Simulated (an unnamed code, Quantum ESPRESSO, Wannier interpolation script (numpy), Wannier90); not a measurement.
# Fe3Ge: intrinsic Hall effects, part 2 of 3

How large a transverse current does the Berry curvature of Fe3Ge drive, and how does it follow the filling?

unnamed code; PBE, plane waves, spinors with spin–orbit coupling; Wannier interpolation.

So far. Step 2 (The state with spin–orbit coupling): The run ends ferromagnetic, in the typed pattern. Step 3 (Wannier functions): The run wrote the overlaps, projections and energies for the next step.

## 4. Interpolation on dense meshes

Level of this step: Wannier interpolation of PBE plane-wave DFT on spinors with spin-orbit coupling, norm-conserving fully relativistic potentials; rigid bands, intrinsic parts; majority spin along the axis (Wannier interpolation script (numpy)).

Now the model is summed over the zone. Several meshes show the convergence; the finer ones use the symmetry of the state to skip equivalent points.

A script picks the subspace from the projections, lowers the spread by a short descent, and takes spin and orbital operators from the orthonormalised projections. Pairs of states closer than 0.02 eV are damped in the spin and orbital sums (the key broadening serves the optics alone). Meshes are rounded to multiples of the Wannier mesh, and the results are averaged over the point group, which imposes its zeros and equalities. The tops of the windows are set anew from the energies on the Wannier mesh. Vectors are given as (σ_yz, σ_zx, σ_xy). The axis is that of the majority spin, which the programs print as a positive magnetization (up less down electrons); the magnetic moment of electrons points against their spin, so papers that count along it give the other sign.

Contents of berry.in:

```
seed = w
model = projections
fermi_energy = 18.37402
temperature = 100
threads = 4
electrons = 28
moments = -0.000 -0.000 2.257  -0.000 -0.000 2.257  0.000 0.000 2.257  0.000 0.000 -0.063
meshes = 15 15 15  33 33 33  48 48 48
reduce_mesh = true
outer_window = 5.99 64.87
frozen_window = 5.99 20.37
subspace_iterations = 15
spread_steps = 150
start = atomic
broadening = 0.1
plane = -0.5 -0.0 -0.5  1 0 0  0 0 1
plane_points = 61
node_window = 0.2
node_mesh = 10
tight_binding_limit = true
bands_file = bands.tsv
path = 0 0 0  0 0.5 0  0.5 0.5 0  0 0 0  0.5 0.5 0.5  0 0.5 0
check_window = 1.5
```

On the command line:

```console
$ python berry.py berry.in
```

What it wrote:

```text
Wannier interpolation of Berry-phase quantities

 bands 168, functions 62, k-points 27 (3 3 3), neighbours 6
 states in the outer window: 124 to 132; frozen: 36 to 39
 subspace: Omega_I = 36.0976 A^2 after 15 iterations; least singular value of the projections 1.02e-01; spread descent 150 steps; share on the trial orbitals 0.9846
 total spread 46.2475 A^2
   n      centre (A)                     spread (A^2)
   1    0.0002    1.2131    1.8329     0.8157
   2    0.0003    2.4709    1.8436     0.8327
   3    1.8667    1.2151   -0.0001     0.8151
   4    1.8177    2.4707    0.0002     0.8328
   5    1.2133    0.0000    1.8225     0.8156
   6    1.1902   -0.0002    1.8651     0.8328
[...]
sums are averaged over 16 operations of the point group (8 with time reversal)
 Fermi level of the model for 28 electrons at 100 K: 18.3677 eV (-6 meV from the typed one)

 bands on the path within 1.5 eV of the Fermi level: miss against the run's own, r.m.s. 36.0 meV, largest 353 meV (1868 levels)
 model ready after 31 s

 anomalous Hall conductivity at the Fermi level (S/cm)
   mesh            T = 0: yz          zx          xy    |  T: yz          zx          xy       seconds   points summed
   15   15   15          0.0         0.0        27.0  |         0.0         0.0         9.6       9.9      3375
   33   33   33          0.0         0.0     -2018.3  |         0.0         0.0      -234.4       9.9      3402
   48   48   48          0.0         0.0      -142.0  |         0.0         0.0        18.2      31.4     10935
 mesh 15 15 15: spin Hall z:xy x:yz y:zx     -76.5      51.8       6.3; orbital    2099.8    2140.0    2092.6; Nernst   0.000   0.000   1.202
 mesh 33 33 33: spin Hall z:xy x:yz y:zx     -92.6     -11.8     -39.0; orbital    2162.3    2195.4    2108.7; Nernst   0.000   0.000   2.055
 mesh 48 48 48: spin Hall z:xy x:yz y:zx     -79.8      10.1     -39.0; orbital    2183.1    2208.1    2143.4; Nernst   0.000   0.000   1.276
 without the off-diagonal position elements, mesh 33 33 33, at T:         0.0         0.0      -235.9
 largest part removed by the averaging on the shifted mesh 15 15 15 (noise of model and mesh): ahc 26, shc 121, ohc 62

 at the Fermi level, T = 100 K: states below 28.001, density of states 3.514 /eV a cell
 anomalous Nernst conductivity yz zx xy (A/(m K)):     0.000     0.000     1.276
 plasma energies xx yy zz (eV):    4.461    4.461    4.452
 spin moment of the model (muB):    0.000    0.000    6.927
 orbital moment about the atoms (muB):   0.0000   0.0000   0.1963
 spin Hall conductivity ((hbar/e) S/cm); rows current, columns field
   x         0.0        0.0        0.0
             0.0        0.0       10.1
             0.0       39.0        0.0
   y         0.0        0.0      -10.1
             0.0        0.0        0.0
           -39.0        0.0        0.0
   z         0.0      -79.8        0.0
            79.8        0.0        0.0
             0.0        0.0        0.0
 orbital (atom-centred) Hall conductivity ((hbar/e) S/cm); rows current, columns field
   x         0.0        0.0        0.0
             0.0        0.0     2208.1
             0.0    -2143.4        0.0
   y         0.0        0.0    -2208.1
             0.0        0.0        0.0
          2143.4        0.0        0.0
   z         0.0     2183.1        0.0
         -2183.1        0.0        0.0
             0.0        0.0        0.0
[...]
curvature map on 61 x 61 points: largest |Omega| x y z (A^2)       35.3       87.0      110.5

 touching points of neighbouring bands within 0.2 eV: 37 found (27 s; the search isn't exhaustive)
    k (fractional)              lower band  E-EF (eV)  Chern number
  -0.4908  -0.4930  -0.0594       28      -0.109 line or unresolved
   0.4817  -0.1004  -0.4805       29      -0.140 line or unresolved
  -0.3165  -0.3162  -0.3919       29      -0.192 line or unresolved
  -0.4816  -0.0743  -0.3836       28      -0.019 line or unresolved
   0.4263   0.3293  -0.0007       29       0.112 line or unresolved
   0.4900   0.4910   0.0939       29      -0.136 line or unresolved
  -0.0673   0.4917  -0.3899       28      -0.020 line or unresolved
  -0.3093  -0.4058   0.0002       29       0.144 line or unresolved
  -0.4009  -0.3024  -0.0002       29       0.160 line or unresolved
  -0.0836   0.4950  -0.4569       29      -0.095 line or unresolved
  -0.4772  -0.0991   0.4740       28      -0.137 line or unresolved
   0.1055  -0.4945   0.4866       29      -0.156 line or unresolved
   0.4995   0.4658   0.0978       28      -0.137 line or unresolved
   0.4544   0.4936   0.0978       28      -0.129 line or unresolved
   0.4793  -0.0241  -0.4774       28      -0.088 line or unresolved
   0.3112   0.4069   0.0003       29       0.139 line or unresolved
   0.0693   0.4936   0.3916       28      -0.024 line or unresolved
  -0.4982   0.0702   0.3915       28      -0.024 line or unresolved
   0.4408  -0.4347  -0.1392       28      -0.173 line or unresolved
   0.2865   0.2862  -0.3906       29       0.075 line or unresolved
  -0.4334   0.4340  -0.1477       28      -0.184 line or unresolved
   0.0033  -0.4190  -0.4272       29       0.059 line or unresolved
   0.4797   0.0986  -0.4846       29      -0.137 line or unresolved
   0.4236   0.4316   0.1472       28      -0.170 line or unresolved
   0.0034  -0.1336   0.0061       28      -0.125 line or unresolved
  -0.4257  -0.4293  -0.1481       28      -0.172 line or unresolved
   0.4018  -0.4851  -0.0005       28      -0.015 line or unresolved
  -0.4654   0.2045   0.2084       28       0.188       -1
   0.2064   0.4918   0.2076       28       0.179 line or unresolved
   0.2752  -0.2740  -0.2706       29       0.151       +1
  -0.2765  -0.2767   0.2744       29       0.132       -1
  -0.4326  -0.4325   0.1480       28      -0.181 line or unresolved
   0.1446  -0.3853  -0.2736       28       0.196       -1
  -0.4538   0.4258   0.0040       30       0.122 line or unresolved
  -0.0373   0.4210  -0.4106       29       0.059 line or unresolved
  -0.4104   0.0417   0.4178       29       0.059       +1
   0.4175  -0.4602  -0.0013       30       0.137 line or unresolved

 done after 132 s
```

Elapsed: 2.2 min, on 4 threads of Arm Neoverse V1, shared host; peak memory 0.64 GiB.

The model follows the run's bands within 1.5 eV of the Fermi energy to 36 meV r.m.s. and 353 meV at worst, inside the 50 and 400 meV that were set as limits.

Wannier model against the run's bands. Electronic bands along the path, in eV, zero at the Fermi level of the self-consistent run; # counts the bands kept:

| point | #23 | #24 | #25 | #26 | #27 | #28 | #29 | #30 |
| --- | --- | --- | --- | --- | --- | --- | --- | --- |
| Γ | -1.21 | -0.95 | -0.56 | -0.54 | -0.52 | 0.29 | 0.30 | 0.33 |
| 0.47 of the way | -1.25 | -0.89 | -0.57 | 0.10 | 0.65 | 0.66 | 0.71 | 0.71 |
| X | -1.02 | -0.60 | -0.53 | -0.22 | 0.27 | 0.28 | 0.48 | 0.54 |
| 0.47 of the way | -1.03 | -0.98 | -0.63 | -0.25 | -0.09 | 0.53 | 0.67 | 0.77 |
| M | -1.53 | -0.90 | -0.86 | -0.10 | -0.10 | -0.02 | 0.30 | 0.34 |
| 0.47 of the way | -1.08 | -0.98 | -0.72 | 0.04 | 0.13 | 0.59 | 0.61 | 0.87 |
| Γ | -1.21 | -0.95 | -0.56 | -0.54 | -0.52 | 0.29 | 0.30 | 0.33 |
| 0.47 of the way | -1.01 | -0.99 | -0.79 | 0.29 | 0.33 | 0.45 | 0.51 | 0.52 |
| R | -0.82 | -0.79 | -0.79 | -0.77 | -0.75 | -0.34 | -0.23 | 0.51 |
| 0.47 of the way | -1.02 | -0.98 | -0.91 | -0.16 | 0.28 | 0.46 | 0.53 | 0.71 |
| X | -1.02 | -0.60 | -0.53 | -0.22 | 0.27 | 0.28 | 0.48 | 0.54 |

The same for DFT:

```csv
point,#23,#24,#25,#26,#27,#28,#29,#30
Γ,-1.21,-0.96,-0.56,-0.54,-0.52,0.29,0.30,0.33
X,-1.03,-0.58,-0.56,-0.22,0.25,0.25,0.51,0.55
M,-1.49,-0.88,-0.83,0.02,0.03,0.04,0.33,0.35
Γ,-1.21,-0.96,-0.56,-0.54,-0.52,0.29,0.30,0.33
R,-0.84,-0.81,-0.78,-0.75,-0.70,-0.64,-0.34,0.55
X,-1.03,-0.58,-0.56,-0.22,0.25,0.25,0.51,0.55
```

On the meshes from coarse to fine the Hall conductivity along the spin axis at 100 K reads 10, -234 and 18 S/cm. The value is small, and the last step changes it by about 253.

On the meshes from coarse to fine the spin Hall component z:xy at 100 K reads -76, -93 and -80 (hbar/e) S/cm. The last step changes it by about 16 %, so the sum is not converged.

T = 100 K, mesh [48, 48, 48]. Anomalous Hall conductivity, xy against shift of the Fermi energy, zero at the neutral filling:

shift of the Fermi energy (eV), anomalous Hall conductivity, xy (S/cm) and a bar from the least value:
```
    -1.50       -328 #############
    -1.40       -738 #########
    -1.35       -649 ##########
    -1.25       -789 ########
    -1.20       -750 #########
    -1.10       -489 ###########
    -1.00       -628 ##########
    -0.95       -444 ############
    -0.85       -713 #########
    -0.75       -464 ############
    -0.70       -366 ############
    -0.60       -224 ##############
    -0.55       -340 #############
    -0.45       -889 ########
    -0.35      -1687 
    -0.30       -802 ########
    -0.20       -347 #############
    -0.10       -137 ###############
    -0.05        -92 ###############
     0.00         18 ################
     0.05       -259 ##############
     0.10        -39 ################
     0.20          3 ################
     0.30        317 ###################
     0.35        -24 ################
     0.45       -974 #######
     0.55       -284 #############
     0.60       -142 ###############
     0.70        281 ###################
     0.75        285 ###################
     0.85       -457 ############
     0.95        333 ###################
     1.00        -16 ################
     1.10       -807 ########
     1.20       -683 ##########
     1.25       1484 ##############################
     1.35        224 ##################
     1.40       -191 ##############
     1.50        -71 ###############
```

T = 100 K, mesh [48, 48, 48]. Table of spin Hall conductivity, z:xy by shift of the Fermi energy, zero at the neutral filling:

```csv
shift of the Fermi energy (eV),"spin Hall conductivity, z:xy ((hbar/e) S/cm)"
-1.50,49
-1.35,-337
-1.20,-403
-1.05,-238
-0.95,-84.6
-0.80,-35.1
-0.65,-82.5
-0.50,-177
-0.35,-698
-0.20,-120
-0.05,-66.3
0.00,-79.8
0.05,-135
0.20,-83.2
0.35,-88.3
0.50,-65.9
0.65,288
0.80,63
0.95,312
1.05,431
1.20,185
1.35,36.8
1.50,107
```

Sign(Ω) log10(1 + |Ω|/Å²), Ω along z of the filled states over k along [1.0, 0.0, 0.0] and k along [0.0, 0.0, 1.0].

Ten even steps from '_' (-1.39) to '@' (0.88), each cell a mean:
```
##++--__++**********++==------------==++**********==::--++##
++++--__--++********++====--------====++********++--__--++++
--==::::--++********++++==========++++++********++----::==--
..--======++++**********++++****++++**********++++======::..
++==++++++====##############****######****####====++++++==**
**++++****==####****##################********##++++**++****
****++****####********##############**********####****++****
**==++****####******####%%@@@@@@@@%%####******####****++++**
--==****##########****######****######********######****==--
++++**##############++****************++##############**++++
******##****########******##************########****##******
******##****########******####**********########****##******
++++**##############++****************++##############**++++
--==****########******######****######********######****==--
**++++****####******####%%@@@@@@@@%%####******####****++==**
****++****####********################********####****++****
****++****++####****##################********##==++**++++**
**==++**++====################**######****####====++++++--++
..::======++********************++++++********++++======--..
====::----++**********++++==========++++********++--::::==--
####--__--++********++====--------====++********++--__--**##
##**==::++**********++==------------==++**********++__--++##
```
Columns: k along [1.0, 0.0, 0.0] from -0.5 to 0.5; rows upwards: k along [0.0, 0.0, 1.0] from -0.5 to 0.5.

Touching points found near the Fermi energy:

```
     k1       k2        k3  lower band of the model  E - EF (eV)  Chern number (0: line or unresolved)
-0.4908   -0.493   -0.0594                       28       -0.109                                     0
 0.4817  -0.1004   -0.4805                       29        -0.14                                     0
-0.3165  -0.3162   -0.3919                       29       -0.192                                     0
-0.4816  -0.0743   -0.3836                       28       -0.019                                     0
 0.4263   0.3293  -7.00e-4                       29        0.112                                     0
   0.49    0.491    0.0939                       29       -0.136                                     0
-0.0673   0.4917   -0.3899                       28        -0.02                                     0
-0.3093  -0.4058   2.00e-4                       29        0.144                                     0
-0.4009  -0.3024  -2.00e-4                       29         0.16                                     0
-0.0836    0.495   -0.4569                       29       -0.095                                     0
-0.4772  -0.0991     0.474                       28       -0.137                                     0
 0.1055  -0.4945    0.4866                       29       -0.156                                     0
 0.4995   0.4658    0.0978                       28       -0.137                                     0
 0.4544   0.4936    0.0978                       28       -0.129                                     0
 0.4793  -0.0241   -0.4774                       28       -0.088                                     0
 0.3112   0.4069   3.00e-4                       29        0.139                                     0
 0.0693   0.4936    0.3916                       28       -0.024                                     0
-0.4982   0.0702    0.3915                       28       -0.024                                     0
 0.4408  -0.4347   -0.1392                       28       -0.173                                     0
 0.2865   0.2862   -0.3906                       29        0.075                                     0
-0.4334    0.434   -0.1477                       28       -0.184                                     0
 0.0033   -0.419   -0.4272                       29        0.059                                     0
 0.4797   0.0986   -0.4846                       29       -0.137                                     0
 0.4236   0.4316    0.1472                       28        -0.17                                     0
 0.0034  -0.1336    0.0061                       28       -0.125                                     0
-0.4257  -0.4293   -0.1481                       28       -0.172                                     0
 0.4018  -0.4851  -5.00e-4                       28       -0.015                                     0
-0.4654   0.2045    0.2084                       28        0.188                                    -1
 0.2064   0.4918    0.2076                       28        0.179                                     0
 0.2752   -0.274   -0.2706                       29        0.151                                     1
-0.2765  -0.2767    0.2744                       29        0.132                                    -1
-0.4326  -0.4325     0.148                       28       -0.181                                     0
 0.1446  -0.3853   -0.2736                       28        0.196                                    -1
-0.4538   0.4258     0.004                       30        0.122                                     0
-0.0373    0.421   -0.4106                       29        0.059                                     0
-0.4104   0.0417    0.4178                       29        0.059                                     1
 0.4175  -0.4602   -0.0013                       30        0.137                                     0
```

Lorentzian half width 0.1 eV; sound only where both levels lie in the frozen window. Table of interband conductivity by photon energy:

```
photon energy (eV)  Re xx = Re yy (S/cm)  Re zz (S/cm)  Re xy (S/cm)  Im xy (S/cm)
            0.0000                  2463          2550          -156             0
            0.2500                  2546          2523          -230             5
            0.5000                  2596          2617          -275            -3
            0.7500                  3108          3128          -211           -50
            1.0000                  4406          4419          -282             6
            1.2500                  6943          6876          -388          -136
            1.5000                  9380          9380          -285          -336
            1.7500                  7822          7871           -82          -306
            2.0000                  6191          6177           -65          -246
            2.2500                  5509          5516           -52          -234
            2.5000                  5354          5351            10          -225
            2.7500                  4726          4719            25          -182
            3.0000                  4555          4549             5          -166
            3.2500                  4362          4366            25          -154
            3.5000                  4212          4212            33          -150
            3.7500                  4386          4385            48          -142
            4.0000                  4668          4666            58          -139
            4.2500                  5106          5106            80          -109
            4.5000                  5131          5126            69           -99
            4.7500                  4894          4893            86           -90
            5.0000                  4836          4839            78           -67
            5.2500                  5388          5382            76           -63
            5.5000                  6495          6494            79           -57
            5.7500                  7012          7003            79           -46
            6.0000                  6580          6569            79           -56
```

## 5. Another try

This run tests a mistake that is easy to make.

Contents of berry.in:

```
seed = w
model = projections
fermi_energy = 18.37402
temperature = 100
threads = 4
electrons = 28
moments = -0.000 -0.000 2.257  -0.000 -0.000 2.257  0.000 0.000 2.257  0.000 0.000 -0.063
meshes = 15 15 15  33 33 33
reduce_mesh = true
outer_window = 5.99 64.87
subspace_iterations = 15
spread_steps = 150
start = atomic
broadening = 0.1
frozen_window = 5.99 39.74
bands_file = bands.tsv
path = 0 0 0  0 0.5 0  0.5 0.5 0  0 0 0  0.5 0.5 0.5  0 0.5 0
check_window = 1.5
```

On the command line:

```console
$ python berry.py berry.in
```

What it wrote:

```text
Wannier interpolation of Berry-phase quantities

 bands 168, functions 62, k-points 27 (3 3 3), neighbours 6
 states in the outer window: 124 to 132; frozen: 66 to 70
 Error: more frozen states than functions at some k-point
```

Elapsed: 1.7 s, on 4 threads; peak memory 0.41 GiB.

The run ended with an error.

The program's message: “Error: more frozen states than functions at some k-point”

The change that led to it: frozen_window = "5.99 39.74".

Every frozen state needs a function of its own, and at some k-point this window holds more states than there are functions. The top of the frozen window has to come down.

(Part 2 of 3 ends here.)

[Logs and program files are shortened in this print: banners, set-up blocks, solver, clock and traceback lines can be left out without a mark of their own.]

[Logs are printed without paths, hosts, clocks, repeated set-up lines and the standing remarks that a program may print on its own settings, such as how far it seeks lower states.]

[Hosts, paths, dates, database ids (printed as entryN), source tags and the programs' standing remarks are cut or masked in the printed files.]

[Where a cell is said to come from a database of computed structures, the database is the Materials Project.]

[Lattice constants of own cells that a recipe calls measured were typed without a cited source.]

[This study's Quantum ESPRESSO runs used version 7.5.]
